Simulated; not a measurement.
# PtS2 (P-3m1): energy less the reference against volume, fitted and tested on a withheld row

System: PtS2 (P-3m1), 2 S and 1 Pt in the cell. From the study “Phonons of PtS2 (P-3m1) against volume”.

Method: DFT PBE+D3(BJ), scalar-relativistic, plane waves, PAW; PAW set soft_1. Settings shared by all rows: cutoff 420 eV. Spin-orbit coupling is left out, which can matter for the heavy elements here. Only the zone centre was solved, so an instability at another wavevector cannot show here.

Each row is one cell with its response, relaxed at fixed volume as far as symmetry leaves anything free; energies are extrapolated to zero smearing, and E0 is that at rest; shape and atoms are relaxed in each cell where symmetry leaves them free.

The table, with one value held back:

```csv
volume (Å³/atom),energy less the reference (meV/atom)
15.557,33.97
15.902,19.72
16.248,10.06
16.594,3.99
16.939,0.87
17.112,0.21
17.285,0.00
17.631,0.79
17.977,?
18.322,5.82
```

**Question.** Fit the rows given and predict the energy less the reference at volume = 17.977 Å³/atom.

**Law.** Energy against volume follows the Birch–Murnaghan form, which is a polynomial in the Eulerian strain: third order, a cubic in t = (V/17.112)^(−2/3) − 1. In symbols, E = c0 + c1 t + c2 t² + c3 t³, with energy less the reference in meV/atom.

**Fit.** Least squares on 9 rows gives c0 = 0.18639, c1 = 63.9203, c2 = 5328.04 and c3 = 23669.8.

```csv
volume (Å³/atom),t,computed,fit,computed − fit
15.557,0.065573,33.97,33.961,0.009
15.902,0.050105,19.72,19.743,-0.023
16.248,0.035144,10.06,10.041,0.019
16.594,0.020704,3.99,4.004,-0.014
16.939,0.0067972,0.87,0.874,-0.004
17.112,0,0.21,0.186,0.024
17.285,-0.0066836,0.00,-0.010,0.010
17.631,-0.019722,0.79,0.817,-0.027
18.322,-0.044527,5.82,5.814,0.006
```

The slope vanishes at t = -0.00626, so the minimum lies at V = 17.112 × (1 + t)^(−3/2) = 17.27 Å³/atom. There B = V d²E/dV² = (4/9)(1 + t)² (d²E/dt²) / V = 39.8 GPa.

**Prediction.** At volume = 17.977 Å³/atom, t = -0.032341, so the law predicts 2.891 meV/atom. The computed value is 2.84 meV/atom, 0.051 below the prediction. The row lies between fitted rows, so this is an interpolation. The miss is 3 times the rms residual of the fit, 0.017.

Measured cost of this study's runs, whether or not they are used above (PBE+D3(BJ), PtS2, 3 atoms, cutoff 420 eV), all on 4 threads of AMD EPYC 7B13 (Zen 3), shared host:

| run | k-mesh | runs | wall time |
| --- | --- | --- | --- |
| cell relaxation | 6×6×4 | 1 | 2.7 s |
| cell relaxation | 12×12×8 | 11 | 3.8 to 13 s each |
| DFPT phonons | 12×12×8 | 10 | 24 to 29 s each |

[Logs are printed without paths, hosts, clocks, repeated set-up lines and the standing remarks that a program may print on its own settings, such as how far it seeks lower states.]

[Hosts, paths, dates, database ids (printed as entryN), source tags and the programs' standing remarks are cut or masked in the printed files.]
